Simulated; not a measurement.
# How many bands does the GW gap of PPbS3 (P2_1/c) need?

Aim: see how the G0W0 gap of PPbS3 (P2_1/c) on LDA moves with empty bands and screening cutoff, and what each rung costs.

Method: G0W0 on LDA, plane waves, PAW.

## Step 1: Set-up

The structure is monoclinic, space group P2_1/c (No. 14). The conventional cell has a = 6.720 Å, b = 7.542 Å, c = 11.402 Å, α = 90.00°, β = 124.42°, γ = 90.00°. Nearest to P lie 3 S at 2.02 to 2.03 Å and 1 P at 2.23 Å. Nearest to Pb lie 8 S at 3.01 to 3.22 Å. Nearest to S lie 1 P at 2.02 Å and 3 Pb at 3.13 to 3.22 Å. S has 1 P at 2.03 Å and 3 Pb at 3.05 to 3.19 Å nearest. S has 1 P at 2.02 Å and 2 Pb at 3.01 to 3.04 Å nearest. Farther neighbours and most contacts between anions are not listed.

The cell and positions are those that the Materials Project relaxed with its own functionals (PBE, PBE+U or r2SCAN), kept fixed. Spin-orbit coupling is left out unless a step names it. The default PAW set here is soft_2. Its files were made with PBE.

## Step 2: 151 empty bands, screening to 27 eV

G0W0 replaces the xc potential by the self-energy, built once from these orbitals. Only a window of levels is corrected, while the sums run over the empty bands that the input names.

Contents of input.yaml:

```yaml
crystal:
  lattice:
    - [6.7201288317, 0.0, 0.0]
    - [0.0, 7.54168117, 0.0]
    - [-6.4445218151, 0.0, 9.405765524]
  atoms:
    - { symbol: P, position: [0.37214592, 0.39146235, 0.93454498] }
    - { symbol: P, position: [0.37214592, 0.10853765, 0.43454498] }
    - { symbol: P, position: [0.62785408, 0.60853765, 0.06545502] }
    - { symbol: P, position: [0.62785408, 0.89146235, 0.56545502] }
    - { symbol: Pb, position: [0.28345885, 0.87921129, 0.74889523] }
    - { symbol: Pb, position: [0.71654115, 0.37921129, 0.75110477] }
    - { symbol: Pb, position: [0.71654115, 0.12078871, 0.25110477] }
    - { symbol: Pb, position: [0.28345885, 0.62078871, 0.24889523] }
    - { symbol: S, position: [0.77680233, 0.80977658, 0.46243223] }
    - { symbol: S, position: [0.41051231, 0.79992893, 0.05934958] }
    - { symbol: S, position: [0.41051231, 0.70007107, 0.55934958] }
    - { symbol: S, position: [0.22319767, 0.30977658, 0.03756777] }
    - { symbol: S, position: [0.1348319, 0.49586517, 0.74069272] }
    - { symbol: S, position: [0.1348319, 0.00413483, 0.24069272] }
    - { symbol: S, position: [0.58948769, 0.20007107, 0.94065042] }
    - { symbol: S, position: [0.22319767, 0.19022342, 0.53756777] }
    - { symbol: S, position: [0.8651681, 0.50413483, 0.25930728] }
    - { symbol: S, position: [0.58948769, 0.29992893, 0.44065042] }
    - { symbol: S, position: [0.8651681, 0.99586517, 0.75930728] }
    - { symbol: S, position: [0.77680233, 0.69022342, 0.96243223] }
kpoints:
  mp_grid: { grid: [2, 2, 2] }
hamiltonian:
  xc: lda
scf:
  occupations: { method: fixed }
gw:
  n_empty_bands: 151
  ecut_chi: 27
  qp_bands: [v4, c4]
  qp_kpoints: band_edges
  screening: { model: contour_deformation }
```

Run with:

```sh
$ dft run input.yaml --threads 24 --pin off --max-ram 82944MiB --backend cuda --events-out ev --progress --plain --runs-dir out --devices 1 --max-vram 78GiB
```

Numbers of over 12 decimals in the logs are rounded to 6 here.

Output:

```text
GPUs: using 1 of 1 available (devices: 1).
Engine: dft, aarch64-unknown-linux-gnu
Pseudopotentials: kind: paw
Pseudopotential: P, paw, valence charge 5, recommended cutoff 420 eV (normal), P.paw
Pseudopotential: Pb, paw, valence charge 14, recommended cutoff 420 eV (normal), Pb.paw
Pseudopotential: S, paw, valence charge 6, recommended cutoff 420 eV (normal), S.paw
Functional definition: SPW92
  exchange = slater_x
  correlation = pw_c
[...]
Crystal: 20 atoms, lattice volume = 476.694 Å³
Basis set: ecut = 420 eV, 9317 PW (Γ)
Bands: 94, of which v1, the nominal top of the filled ones, is band 74 counted from 1 (73 counted from 0)
Symmetry: 4 space group operations
Space group: P21/c (ITA 14), of the structure as read, at distance tolerance 7.8e-5 Å
k-points: 8
Non-local potential: P, projectors of the file, l = 0: 2, l = 1: 2, l = 2: 2
Non-local potential: Pb, projectors of the file, l = 0: 2, l = 1: 2, l = 2: 2, l = 3: 2
Non-local potential: S, projectors of the file, l = 0: 2, l = 1: 2, l = 2: 2
PAW form: soft (Blöchl's): semilocal exchange-correlation on the pseudo side does not see the compensation charge
PAW frozen core: P, regenerated for the run's functional, and the local potential with it (the file was generated under x = pbe(κ = 0.804, μ = 0.219515), c = pbe(β = 0.066725))
PAW frozen core: Pb, regenerated for the run's functional, and the local potential with it (the file was generated under x = pbe(κ = 0.804, μ = 0.219515), c = pbe(β = 0.066725))
PAW frozen core: S, regenerated for the run's functional, and the local potential with it (the file was generated under x = pbe(κ = 0.804, μ = 0.219515), c = pbe(β = 0.066725))
PAW one-centre angular grid: P, 110 points (default); XC on 64 Gauss nodes
PAW one-centre angular grid: Pb, 590 points (default); XC on 64 Gauss nodes
PAW one-centre angular grid: S, 110 points (default); XC on 64 Gauss nodes
Initial density: superposition of atomic densities (neutral atoms: chi_scale 0, normalization atom), corrected by the library's trained network
Initial wavefunctions: pseudopotential atomic-orbital guess
[...]
Functional: x = slater, c = lda
SCF iter   1: F=—  HF=-59756.075999 eV  |F-HF|=—  |Δ(HF+E_count)|=         —  Δρ=5.93e-3  dr2=2.03e-1  ethr=1.77e-3  ⟨swp⟩=5.9  Hψ=2982  notcnv=0  defer=138
preconditioner: auto → Resta (q_TF=auto, 2.245 Å⁻¹)  ε∞=3.9  [insulator: Δε(μ)=2.178 eV  Ē_g=12.117 eV  n_scr=94 (ndim 8)  ℏωp=20.7 eV  f_vac=0.012  ε∞_Penn≈3.9]
SCF iter   2: F=—  HF=-59756.016216 eV  |F-HF|=—  |Δ(HF+E_count)|=   5.98e-2  Δρ=2.85e-3  dr2=3.39e-2  ethr=1.37e-4  ⟨swp⟩=2.1  Hψ=1174  notcnv=0  defer=144
SCF iter   3: F=—  HF=-59756.006671 eV  |F-HF|=—  |Δ(HF+E_count)|=   9.54e-3  Δρ=7.94e-4  dr2=3.46e-3  ethr=2.29e-5  ⟨swp⟩=3.6  Hψ=1197  notcnv=0  defer=144
SCF iter   4: F=—  HF=-59756.005994 eV  |F-HF|=—  |Δ(HF+E_count)|=   6.77e-4  Δρ=1.95e-4  dr2=2.37e-4  ethr=2.34e-6  ⟨swp⟩=2.2  Hψ=1019  notcnv=0  defer=144
SCF iter   5: F=—  HF=-59756.006010 eV  |F-HF|=—  |Δ(HF+E_count)|=   1.61e-5  Δρ=5.31e-5  dr2=2.52e-5  ethr=1.60e-7  ⟨swp⟩=2.9  Hψ=1406  notcnv=0  defer=144
SCF iter   6: F=—  HF=-59756.006010 eV  |F-HF|=—  |Δ(HF+E_count)|=   1.81e-8  Δρ=1.77e-5  dr2=2.42e-6  ethr=1.70e-8  ⟨swp⟩=2.0  Hψ=955  notcnv=0  defer=144
SCF iter   7: F=-59756.006011 eV  HF=-59756.006011 eV  |F-HF|=1.85e-8  |Δ(HF+E_count)|=   7.67e-7  Δρ=3.26e-6  dr2=8.24e-8  ethr=6.76e-11  ⟨swp⟩=12.9  Hψ=4633  notcnv=0
SCF 1 converged in 7 iterations: F = -59756.006011 eV  dr2 = 8.24e-8
  greatest PAW one-centre occupation: 0.982 electrons in one spin orbital (limit 2), on the Pb atom at site 7 (counted from 0), in its partial waves of l = 2
[...]
NSCF: frozen V_eff on 8 k-points
the band table was solved once the SCF had ended and its energy, with any forces and stress, was formed, with the checks that follow a solve (2992 applications of the Hamiltonian). They found nothing against the state; the energy, forces and stress were not computed again (output.eigenvalues in the input reference)
[...]
NSCF: frozen V_eff on 8 k-points
G₀W₀ screening: q 1/8
[... further progress lines ...]
[...]
NSCF: frozen V_eff on 1 k-points
[...]
SCF converged after 7 iterations
[...]
0    78      8.2430    -8.8243    -3.2705   -13.3831  0.7857     9.5617     9.5313  root
     1    71      4.9979   -17.7639     2.8165   -15.2230  0.7522     5.2721     5.2734  root
     1    72      4.9979   -17.7639     2.8165   -15.2230  0.7522     5.2721     5.2734  root
     1    73      5.1339   -17.7427     2.7378   -15.3188  0.7542     5.4462     5.4479  root
     1    74      5.1339   -17.7427     2.7378   -15.3188  0.7542     5.4462     5.4479  root
     1    75      8.0417    -8.6395    -3.1416   -13.0552  0.7874     9.3446     9.3158  root
     1    76      8.0417    -8.6395    -3.1416   -13.0552  0.7874     9.3446     9.3158  root
     1    77      8.2289    -8.9650    -3.2640   -13.5201  0.7847     9.5507     9.5199  root
     1    78      8.2289    -8.9650    -3.2640   -13.5201  0.7847     9.5507     9.5199  root
     2    71      4.9766   -17.6171     2.6937   -15.2428  0.7550     5.2944     5.2961  root
     2    72      4.9766   -17.6171     2.6937   -15.2428  0.7550     5.2944     5.2961  root
     2    73      5.2048   -17.5510     2.5380   -15.3940  0.7601     5.5836     5.5859  root
     2    74      5.2048   -17.5510     2.5380   -15.3940  0.7601     5.5836     5.5859  root
     2    75      7.8489    -8.4440    -3.0939   -12.7361  0.7899     9.0711     9.0471  root
     2    76      7.8489    -8.4440    -3.0939   -12.7361  0.7899     9.0711     9.0471  root
     2    77      8.3888    -9.3173    -3.3223   -13.9486  0.7816     9.7321     9.6977  root
     2    78      8.3888    -9.3173    -3.3223   -13.9486  0.7816     9.7321     9.6977  root
     3    71      4.9579   -17.7665     2.8464   -15.1943  0.7509     5.2309     5.2322  root
     3    72      4.9579   -17.7665     2.8464   -15.1943  0.7509     5.2309     5.2322  root
     3    73      5.1696   -17.5753     2.6261   -15.2908  0.7577     5.5093     5.5111  root
     3    74      5.1696   -17.5753     2.6261   -15.2908  0.7577     5.5093     5.5111  root
     3    75      8.0747    -8.8175    -3.2578   -13.3160  0.7862     9.3428     9.3154  root
     3    76      8.0747    -8.8175    -3.2578   -13.3160  0.7862     9.3428     9.3154  root
     3    77      8.1105    -8.7606    -3.0977   -13.0639  0.7863     9.3415     9.3162  root
[...]
7    71      4.9081   -17.5603     2.7349   -15.1225  0.7524     5.2037     5.2053  root
     7    72      4.9081   -17.5603     2.7349   -15.1225  0.7524     5.2037     5.2053  root
     7    73      5.1813   -17.4926     2.5765   -15.2578  0.7595     5.5211     5.5229  root
     7    74      5.1813   -17.4926     2.5765   -15.2578  0.7595     5.5211     5.5229  root
     7    75      8.0922    -8.9323    -3.0565   -13.1953  0.7860     9.3252     9.2987  root
     7    76      8.0922    -8.9323    -3.0565   -13.1953  0.7860     9.3252     9.2987  root
     7    77      8.4362    -8.3660    -3.2620   -12.8492  0.7846     9.6868     9.6573  root
     7    78      8.4362    -8.3660    -3.2620   -12.8492  0.7846     9.6868     9.6573  root
```

Wall time 4.8 s (1 × NVIDIA GB200 (shared by 2 runs) with 24 threads of Arm Neoverse V2, shared host); peak memory 1.7 GiB; 14 s of CPU time.

Reading the cycles: dr2 is the Hartree energy of the density residual (eV), the measure of convergence; HF is the Harris–Foulkes estimate of the energy, which meets the free energy F at convergence.

This step gave:

```yaml
bands_summed: 225
rpa_eps_infinity_on_this_mesh_eigenvalues: 7.743, 8.031, 8.326
plane_waves_in_the_screening_matrix: 145
q_points_in_the_mesh: 8
g0w0_gap_on_the_mesh: 3.028 eV
k_of_the_valence_top: 0, -0.5, 0
k_of_the_conduction_bottom: -0.5, -0.5, 0
starting_gap_on_the_mesh: 2.249 eV
z_at_the_valence_top: 0.7601
z_at_the_conduction_bottom: 0.7914
least_direct_g0w0_gap_on_the_computed_points: 3.050 eV
```

The gap on the mesh goes from 2.25 eV to 3.03 eV, a correction of +0.78 eV. Between the two edge states, bare exchange in place of the xc potential would open the gap by 6.31 eV, and correlation takes back 5.53 eV.

## Step 3: 429 empty bands, screening to 54 eV

Another rung: the empty bands reach about as high as the screening cutoff, so the two stay in balance.

Edit input.yaml of step 2 so:

```diff
@@ -33,4 +33,4 @@
 gw:
-  n_empty_bands: 151
-  ecut_chi: 27
+  n_empty_bands: 429
+  ecut_chi: 54
   qp_bands: [v4, c4]
```

Output:

```text
GPUs: using 1 of 1 available (devices: 1).
[...]
Crystal: 20 atoms, lattice volume = 476.694 Å³
Basis set: ecut = 420 eV, 9317 PW (Γ)
Bands: 94, of which v1, the nominal top of the filled ones, is band 74 counted from 1 (73 counted from 0)
Symmetry: 4 space group operations
[...]
k-points: 8
[...]
SCF iter   1: F=—  HF=-59756.075999 eV  |F-HF|=—  |Δ(HF+E_count)|=         —  Δρ=5.93e-3  dr2=2.03e-1  ethr=1.77e-3  ⟨swp⟩=5.9  Hψ=2982  notcnv=0  defer=138
[...]
SCF iter   7: F=-59756.006011 eV  HF=-59756.006011 eV  |F-HF|=1.85e-8  |Δ(HF+E_count)|=   7.67e-7  Δρ=3.26e-6  dr2=8.24e-8  ethr=6.76e-11  ⟨swp⟩=12.9  Hψ=4633  notcnv=0
SCF 1 converged in 7 iterations: F = -59756.006011 eV  dr2 = 8.24e-8
[...]
NSCF: frozen V_eff on 8 k-points
[...]
G₀W₀ screening: q 1/8
[... further progress lines ...]
[...]
SCF converged after 7 iterations
[...]
0    78      8.2430    -8.8243    -3.6741   -13.3831  0.7767     9.1406     9.1276  root
     1    71      4.9979   -17.7639     2.4705   -15.2230  0.7425     4.9274     4.9275  root
     1    72      4.9979   -17.7639     2.4705   -15.2230  0.7425     4.9274     4.9275  root
     1    73      5.1339   -17.7427     2.3810   -15.3188  0.7443     5.0911     5.0911  root
     1    74      5.1339   -17.7427     2.3810   -15.3188  0.7443     5.0911     5.0911  root
     1    75      8.0417    -8.6395    -3.5506   -13.0552  0.7788     8.9188     8.9067  root
     1    76      8.0417    -8.6395    -3.5506   -13.0552  0.7788     8.9188     8.9067  root
     1    77      8.2289    -8.9650    -3.6588   -13.5201  0.7757     9.1385     9.1251  root
[...]
7    75      8.0922    -8.9323    -3.4413   -13.1953  0.7778     8.9249     8.9138  root
     7    76      8.0922    -8.9323    -3.4413   -13.1953  0.7778     8.9249     8.9138  root
     7    77      8.4362    -8.3660    -3.6521   -12.8492  0.7764     9.2793     9.2672  root
     7    78      8.4362    -8.3660    -3.6521   -12.8492  0.7764     9.2793     9.2672  root
```

Run time: 6.7 s. Hardware: 1 × NVIDIA GB200 (shared by 2 runs) with 24 threads; peak memory 2.4 GiB.

Numbers from this step:

| Quantity | Value |
| --- | --- |
| bands summed | 503 |
| RPA ε∞ on this mesh (eigenvalues) | 7.638, 7.951, 8.192 |
| plane waves in the screening matrix | 423 |
| q-points in the mesh | 8 |
| G0W0 gap on the mesh | 3.036 eV |
| k of the valence top | 0, -0.5, 0 |
| k of the conduction bottom | -0.5, 0, 0 |
| starting gap on the mesh | 2.249 eV |
| Z at the valence top | 0.7500 |
| Z at the conduction bottom | 0.7809 |
| least direct G0W0 gap on the computed points | 3.064 eV |

Against the run with 2×2×2 mesh, 151 empty bands, screening to 27 eV, the gap moves by +0.007 eV.

## Step 4: 924 empty bands, screening to 90 eV

Edit input.yaml of step 3 so:

```diff
@@ -33,4 +33,4 @@
 gw:
-  n_empty_bands: 429
-  ecut_chi: 54
+  n_empty_bands: 924
+  ecut_chi: 90.0
   qp_bands: [v4, c4]
```

Output:

```text
GPUs: using 1 of 1 available (devices: 1).
[...]
Crystal: 20 atoms, lattice volume = 476.694 Å³
Basis set: ecut = 420 eV, 9317 PW (Γ)
Bands: 94, of which v1, the nominal top of the filled ones, is band 74 counted from 1 (73 counted from 0)
Symmetry: 4 space group operations
[...]
k-points: 8
[...]
1    76      8.0417    -8.6395    -3.7948   -13.0552  0.7759     8.6685     8.6626  root
     1    77      8.2289    -8.9650    -3.9008   -13.5201  0.7722     8.8899     8.8831  root
[...]
7    75      8.0922    -8.9323    -3.6796   -13.1953  0.7749     8.6809     8.6756  root
     7    76      8.0922    -8.9323    -3.6796   -13.1953  0.7749     8.6809     8.6756  root
     7    77      8.4362    -8.3660    -3.8833   -12.8492  0.7732     9.0420     9.0360  root
     7    78      8.4362    -8.3660    -3.8833   -12.8492  0.7732     9.0420     9.0360  root
[key lines of the parts left out:]
SCF converged after 7 iterations
```

Wall time 16 s (1 × NVIDIA GB200 (shared by 2 runs) with 24 threads); peak memory 3.7 GiB.

This step gave:

```yaml
bands_summed: 998
rpa_eps_infinity_on_this_mesh_eigenvalues: 7.569, 7.899, 8.135
plane_waves_in_the_screening_matrix: 927
g0w0_gap_on_the_mesh: 3.089 eV
k_of_the_valence_top: 0, -0.5, 0
k_of_the_conduction_bottom: -0.5, 0, 0
starting_gap_on_the_mesh: 2.249 eV
least_direct_g0w0_gap_on_the_computed_points: 3.122 eV
```

Against the run with 2×2×2 mesh, 429 empty bands, screening to 54 eV, the gap moves by +0.05 eV.

[end of part 1 of 2]

[Paths, hosts, dates, memory and timing lines, banners, echoed tables and standing remarks are left out of the program output.]

[Logs are printed without paths, hosts, clocks, repeated set-up lines and the standing remarks that a program may print on its own settings, such as how far it seeks lower states.]

[Runs of the session that timed out or met a known fault of the program may be left out.]

[Cells called generated may have been cut or substituted from an entry of the Crystallography Open Database or the Materials Project.]

[Hosts, paths, dates, database ids (printed as entryN), source tags and the programs' standing remarks are cut or masked in the printed files.]
